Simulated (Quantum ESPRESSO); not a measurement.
# Grüneisen parameters and expansion of CaF2 (Fm-3m)

Wanted: mode Grüneisen parameters of CaF2 and a free-energy fit over volumes.

Experimental results on record:
- heat capacity C_P per formula unit 68.7 J/mol/K near room temperature (given in “High-Throughput Prediction of Finite-Temperature Properties using the Quasi-Harmonic Approximation”, 2016, arXiv:1603.06924)

Program: Quantum ESPRESSO 7.5. Level of theory: DFT LDA, scalar-relativistic, plane waves, GBRV ultrasoft pseudopotentials. Results are calculated unless marked as measured.

## 1. Set-up

It takes space group Fm-3m (No. 225, cubic). Conventional cell: a = 5.462 Å, b = 5.462 Å, c = 5.462 Å, α = 90.00°, β = 90.00°, γ = 90.00°. Nearest to Ca lie 8 F at 2.37 Å. F has 4 Ca at 2.37 Å nearest. Farther neighbours and most contacts between anions are not listed.

Structure file:

```cif
data_structure
_symmetry_space_group_name_H-M 'Fm-3m'
_symmetry_Int_Tables_number 225
_cell_length_a 5.4620
_cell_length_b 5.4620
_cell_length_c 5.4620
_cell_angle_alpha 90.000
_cell_angle_beta 90.000
_cell_angle_gamma 90.000
_cell_volume 162.95
loop_
_atom_site_label
_atom_site_type_symbol
_atom_site_symmetry_multiplicity
_atom_site_Wyckoff_symbol
_atom_site_fract_x
_atom_site_fract_y
_atom_site_fract_z
_atom_site_occupancy
Ca1 Ca 4 a 0.00000 0.00000 0.00000 1
F1 F 8 c 0.25000 0.75000 0.75000 1
```

## 2. Probe on a coarse mesh

A cheap single point shows whether the cell is a metal or an insulator and how far it is from rest; that sets the k-mesh and the occupations of what follows.

probe.in

```
&control
   calculation = 'scf'
   prefix = 'x'
   outdir = './tmp'
   pseudo_dir = './pseudo'
   tprnfor = .true.
   tstress = .true.
   verbosity = 'high'
/
&system
   ibrav = 0
   nat = 3
   ntyp = 2
   ecutwfc = 45.0
   ecutrho = 270.0
   occupations = 'smearing'
   smearing = 'gaussian'
   degauss = 0.01
/
&electrons
   conv_thr = 1.0d-07
   mixing_beta = 0.7
   electron_maxstep = 100
/
ATOMIC_SPECIES
 Ca     40.0780  Ca.upf
 F      18.9984  F.upf
CELL_PARAMETERS angstrom
     0.000000000    2.731000000    2.731000000
     2.731000000    0.000000000    2.731000000
     2.731000000    2.731000000    0.000000000
ATOMIC_POSITIONS crystal
 Ca     0.000000000   0.000000000   0.000000000
 F      0.250000000   0.250000000   0.250000000
 F      0.750000000   0.750000000   0.750000000
K_POINTS automatic
 6 6 6 0 0 0
```

Command:

```sh
$ OMP_NUM_THREADS=1 mpirun -n 8 pw.x -nk 8 -in probe.in > probe.out
```

The program printed:

```text
Program PWSCF v.7.5

     This program is part of the open-source Quantum ESPRESSO suite
     for quantum simulation of materials; please cite
         "P. Giannozzi et al., J. Phys.:Condens. Matter 21 395502 (2009);
         "P. Giannozzi et al., J. Phys.:Condens. Matter 29 465901 (2017);
         "P. Giannozzi et al., J. Chem. Phys. 152 154105 (2020);
     in publications or presentations arising from this work. More details at

     Message from routine setup:
     using ibrav=0 with symmetry is DISCOURAGED, use correct ibrav instead

     G-vector sticks info
     --------------------
     sticks:   dense  smooth     PW     G-vecs:    dense   smooth      PW
     Sum        1003     661    199                20539    11191    1917

     Using Slab Decomposition

     bravais-lattice index     =            0
     lattice parameter (alat)  =       7.2985  a.u.
     unit-cell volume          =     274.9107 (a.u.)^3
     number of atoms/cell      =            3
     number of atomic types    =            2
     number of electrons       =        24.00
     number of Kohn-Sham states=           16
     kinetic-energy cutoff     =      45.0000  Ry
     charge density cutoff     =     270.0000  Ry
     scf convergence threshold =      1.0E-07
     mixing beta               =       0.7000
     number of iterations used =            8  plain     mixing
     Exchange-correlation=  SLA  PZ   NOGX NOGC
                           (   1   1   0   0   0   0   0)

     celldm(1)=   7.298533  celldm(2)=   0.000000  celldm(3)=   0.000000
     celldm(4)=   0.000000  celldm(5)=   0.000000  celldm(6)=   0.000000

     crystal axes: (cart. coord. in units of alat)
               a(1) = (   0.000000   0.707107   0.707107 )
               a(2) = (   0.707107   0.000000   0.707107 )
               a(3) = (   0.707107   0.707107   0.000000 )

     reciprocal axes: (cart. coord. in units 2 pi/alat)
               b(1) = ( -0.707107  0.707107  0.707107 )
               b(2) = (  0.707107 -0.707107  0.707107 )
               b(3) = (  0.707107  0.707107 -0.707107 )

     PseudoPot. # 1 for Ca read from file:
     ./pseudo/Ca.upf
     Pseudo is Ultrasoft + core correction, Zval = 10.0
     Using radial grid of  845 points,  6 beta functions with:
                l(1) =   0
                l(2) =   0
                l(3) =   1
                l(4) =   1
                l(5) =   2
                l(6) =   2
     Q(r) pseudized with  8 coefficients,  rinner =    1.500   1.500   1.500
                                                       1.500   1.500

     PseudoPot. # 2 for F  read from file:
     ./pseudo/F.upf
     Pseudo is Ultrasoft, Zval =  7.0
     Using radial grid of  799 points,  4 beta functions with:
                l(1) =   0
                l(2) =   0
                l(3) =   1
                l(4) =   1
     Q(r) pseudized with  8 coefficients,  rinner =    0.950   0.950   0.950

     atomic species   valence    mass     pseudopotential
     Ca               10.00    40.07800     Ca( 1.00)
     F                 7.00    18.99840     F ( 1.00)

     48 Sym. Ops., with inversion, found

                                    s                        frac. trans.

      isym =  1     identity

 cryst.   s( 1) = (     1          0          0      )
                  (     0          1          0      )
                  (     0          0          1      )

 cart.    s( 1) = (  1.0000000 -0.0000000  0.0000000 )
                  ( -0.0000000  1.0000000  0.0000000 )
                  ( -0.0000000  0.0000000  1.0000000 )

      isym =  2     180 deg rotation - cart. axis [0,0,1]

 cryst.   s( 2) = (     0          1         -1      )
                  (     1          0         -1      )
                  (     0          0         -1      )

 cart.    s( 2) = ( -1.0000000  0.0000000  0.0000000 )
                  (  0.0000000 -1.0000000  0.0000000 )
                  (  0.0000000 -0.0000000  1.0000000 )

      isym =  3     180 deg rotation - cart. axis [0,1,0]

 cryst.   s( 3) = (     0         -1          1      )
                  (     0         -1          0      )
                  (     1         -1          0      )

 cart.    s( 3) = ( -1.0000000 -0.0000000 -0.0000000 )
                  (  0.0000000  1.0000000 -0.0000000 )
                  (  0.0000000  0.0000000 -1.0000000 )

      isym =  4     180 deg rotation - cart. axis [1,0,0]

 cryst.   s( 4) = (    -1          0          0      )
                  (    -1          0          1      )
                  (    -1          1          0      )

 cart.    s( 4) = (  1.0000000  0.0000000 -0.0000000 )
                  ( -0.0000000 -1.0000000 -0.0000000 )
                  ( -0.0000000 -0.0000000 -1.0000000 )

      isym =  5     180 deg rotation - cart. axis [1,1,0]

 cryst.   s( 5) = (    -1          0          1      )
[...]
cart.    s( 5) = ( -0.0000000  1.0000000 -0.0000000 )
[...]
isym =  6     180 deg rotation - cart. axis [1,-1,0]

 cryst.   s( 6) = (     0         -1          0      )
[...]
cart.    s( 6) = (  0.0000000 -1.0000000 -0.0000000 )
[...]
isym =  7      90 deg rotation - cart. axis [0,0,-1]

 cryst.   s( 7) = (     0          1          0      )
[...]
cart.    s( 7) = (  0.0000000  1.0000000  0.0000000 )
[...]
isym =  8      90 deg rotation - cart. axis [0,0,1]

 cryst.   s( 8) = (     1          0         -1      )
[...]
cart.    s( 8) = ( -0.0000000 -1.0000000  0.0000000 )
[...]
isym =  9     180 deg rotation - cart. axis [1,0,1]

 cryst.   s( 9) = (    -1          1          0      )
[...]
cart.    s( 9) = (  0.0000000  0.0000000  1.0000000 )
[...]
isym = 10     180 deg rotation - cart. axis [-1,0,1]

 cryst.   s(10) = (     0          0         -1      )
[...]
cart.    s(10) = ( -0.0000000  0.0000000 -1.0000000 )
[...]
isym = 11      90 deg rotation - cart. axis [0,1,0]

 cryst.   s(11) = (     0          0          1      )
[...]
cart.    s(11) = ( -0.0000000 -0.0000000  1.0000000 )
[...]
isym = 12      90 deg rotation - cart. axis [0,-1,0]

 cryst.   s(12) = (     1         -1          0      )
[...]
cart.    s(12) = (  0.0000000 -0.0000000 -1.0000000 )
[...]
isym = 13     180 deg rotation - cart. axis [0,1,1]

[...]
occupation numbers
     1.0000   1.0000   1.0000   1.0000   1.0000   1.0000   1.0000   1.0000
     1.0000   1.0000   1.0000   1.0000   0.0000   0.0000   0.0000   0.0000

          k =-0.3536-0.3536 0.3536 (  1404 PWs)   bands (ev):

   -32.5379 -16.7710 -16.2482 -13.8036 -13.8036 -13.2111   1.3788   1.3788
     1.6058   1.6586   2.0827   2.0827  12.2033  12.2033  12.5921  13.2399

     occupation numbers
     1.0000   1.0000   1.0000   1.0000   1.0000   1.0000   1.0000   1.0000
     1.0000   1.0000   1.0000   1.0000   0.0000   0.0000   0.0000   0.0000

          k = 0.2357 0.0000-0.0000 (  1391 PWs)   bands (ev):

[...]
occupation numbers
[...]
k = 0.3536 0.1179-0.1179 (  1400 PWs)   bands (ev):

[...]
occupation numbers
[...]
k =-0.2357-0.4714 0.4714 (  1411 PWs)   bands (ev):

[...]
occupation numbers
[...]
k =-0.1179-0.3536 0.3536 (  1407 PWs)   bands (ev):

[...]
occupation numbers
[...]
k = 0.0000-0.2357 0.2357 (  1380 PWs)   bands (ev):

[...]
occupation numbers
[...]
k = 0.4714 0.0000-0.0000 (  1379 PWs)   bands (ev):

[...]
occupation numbers
[...]
k =-0.1179-0.5893 0.5893 (  1402 PWs)   bands (ev):

[...]
occupation numbers
[...]
k =-0.0000-0.4714 0.4714 (  1420 PWs)   bands (ev):

[...]
occupation numbers
[...]
k =-0.7071 0.0000 0.0000 (  1388 PWs)   bands (ev):

[...]
occupation numbers
[...]
k =-0.2357-0.4714 0.7071 (  1392 PWs)   bands (ev):

[...]
occupation numbers
[...]
k =-0.1179-0.3536 0.5893 (  1404 PWs)   bands (ev):

   -32.5288 -16.6571 -16.5334 -13.8502 -13.4805 -13.3460   0.7819   0.8164
     1.7416   1.9115   2.5903   2.6432  11.2653  12.4848  12.7518  12.9770

     occupation numbers
     1.0000   1.0000   1.0000   1.0000   1.0000   1.0000   1.0000   1.0000
     1.0000   1.0000   1.0000   1.0000   0.0000   0.0000   0.0000   0.0000

          k =-0.7071 0.2357 0.0000 (  1404 PWs)   bands (ev):

   -32.5258 -16.8124 -16.3910 -13.8737 -13.6044 -13.1952   0.3980   0.9658
     1.5530   2.2058   2.6217   2.8726  11.0503  12.5456  12.7010  13.1314

     occupation numbers
     1.0000   1.0000   1.0000   1.0000   1.0000   1.0000   1.0000   1.0000
     1.0000   1.0000   1.0000   1.0000   0.0000   0.0000   0.0000   0.0000

     the Fermi energy is     6.2297 ev

!    total energy              =    -172.58970944 Ry
     estimated scf accuracy    <       0.00000009 Ry
     smearing contrib. (-TS)   =      -0.00000000 Ry
     internal energy E=F+TS    =    -172.58970944 Ry

     The total energy is F=E-TS. E is the sum of the following terms:
     one-electron contribution =     -68.35901118 Ry
     hartree contribution      =      46.03781992 Ry
     xc contribution           =     -30.21654082 Ry
     ewald contribution        =    -120.05197736 Ry

     convergence has been achieved in   7 iterations

     Forces acting on atoms (cartesian axes, Ry/au):

     atom    1 type  1   force =     0.00000000    0.00000000   -0.00000000
     atom    2 type  2   force =     0.00000000    0.00000000    0.00000000
     atom    3 type  2   force =     0.00000000    0.00000000    0.00000000
     The non-local contrib.  to forces
     atom    1 type  1   force =     0.00000000    0.00000000    0.00000000
     atom    2 type  2   force =    -0.00000000    0.00000000   -0.00000000
     atom    3 type  2   force =    -0.00000000   -0.00000000    0.00000000
     The ionic contribution  to forces
     atom    1 type  1   force =     0.00000000    0.00000000    0.00000000
     atom    2 type  2   force =     0.00000000    0.00000000    0.00000000
     atom    3 type  2   force =    -0.00000000    0.00000000    0.00000000
     The local contribution  to forces
     atom    1 type  1   force =     0.00000000    0.00000000   -0.00000000
     atom    2 type  2   force =    -0.00000000   -0.00000000   -0.00000000
     atom    3 type  2   force =    -0.00000000   -0.00000000   -0.00000000
     The core correction contribution to forces
     atom    1 type  1   force =     0.00000000   -0.00000000    0.00000000
     atom    2 type  2   force =     0.00000000    0.00000000    0.00000000
     atom    3 type  2   force =     0.00000000    0.00000000    0.00000000
     The Hubbard contrib.    to forces
     atom    1 type  1   force =     0.00000000    0.00000000    0.00000000
     atom    2 type  2   force =     0.00000000    0.00000000    0.00000000
     atom    3 type  2   force =     0.00000000    0.00000000    0.00000000
     The SCF correction term to forces
     atom    1 type  1   force =    -0.00000000    0.00000000   -0.00000000
     atom    2 type  2   force =    -0.00000000   -0.00000000   -0.00000000
     atom    3 type  2   force =     0.00000000    0.00000000    0.00000000

     Total force =     0.000000     Total SCF correction =     0.000000

     Computing stress (Cartesian axis) and pressure

          total   stress  (Ry/bohr**3)                   (kbar)     P=      -63.92
  -0.00043455   0.00000000   0.00000000          -63.92        0.00        0.00
   0.00000000  -0.00043455  -0.00000000            0.00      -63.92       -0.00
  -0.00000000  -0.00000000  -0.00043455           -0.00       -0.00      -63.92

     kinetic stress (kbar)  19974.98     -0.00     -0.00
                               -0.00  19974.98     -0.00
                               -0.00     -0.00  19974.98

     local   stress (kbar)  -5103.14     -0.00      0.00
                               -0.00  -5103.14     -0.00
                                0.00     -0.00  -5103.14

     nonloc. stress (kbar)   3252.45     -0.00      0.00
                               -0.00   3252.45     -0.00
                                0.00     -0.00   3252.45

     hartree stress (kbar)   8211.63     -0.00     -0.00
                               -0.00   8211.63      0.00
                               -0.00      0.00   8211.63

     exc-cor stress (kbar)  -4071.20      0.00      0.00
                                0.00  -4071.20      0.00
                                0.00      0.00  -4071.20

     corecor stress (kbar)   -915.32      0.00     -0.00
                                0.00   -915.32     -0.00
                               -0.00     -0.00   -915.32

     ewald   stress (kbar) -21413.32      0.00     -0.00
                                0.00 -21413.32      0.00
                               -0.00      0.00 -21413.32

     hubbard stress (kbar)      0.00      0.00      0.00
                                0.00      0.00      0.00
                                0.00      0.00      0.00

     DFT-D   stress (kbar)      0.00      0.00      0.00
[...]
XDM     stress (kbar)      0.00      0.00      0.00
[...]
dft-nl  stress (kbar)      0.00      0.00      0.00
                                0.00      0.00      0.00
                                0.00      0.00      0.00

     TS-vdW  stress (kbar)      0.00      0.00      0.00
                                0.00      0.00      0.00
                                0.00      0.00      0.00

     MDB     stress (kbar)      0.00      0.00      0.00
                                0.00      0.00      0.00
                                0.00      0.00      0.00

     3D-RISM stress (kbar)      0.00      0.00      0.00
                                0.00      0.00      0.00
                                0.00      0.00      0.00

     Writing all to output data dir ./tmp/x.save/ :
     XML data file, charge density, pseudopotentials, collected wavefunctions

   JOB DONE.
```

The job ended after 3.4 s (8 MPI ranks of Intel Xeon at 2.70GHz, shared host).

Numbers from this step:

* volume per atom: 13.58 Å³
* pressure: -6.392 GPa
* gap on the k-mesh: 6.903 eV

The start is under -6.4 GPa at this level and looks like an insulator or semiconductor on this mesh.

(Part 1 of 8 ends here.)

[Logs are printed without paths, hosts, clocks, repeated set-up lines and the standing remarks that a program may print on its own settings, such as how far it seeks lower states.]

[Hosts, paths, dates, database ids (printed as entryN), source tags and the programs' standing remarks are cut or masked in the printed files.]

[A step with changed settings may run another functional than the one named; its input shows which.]

[Of the runs on displaced cells, only some may be shown.]
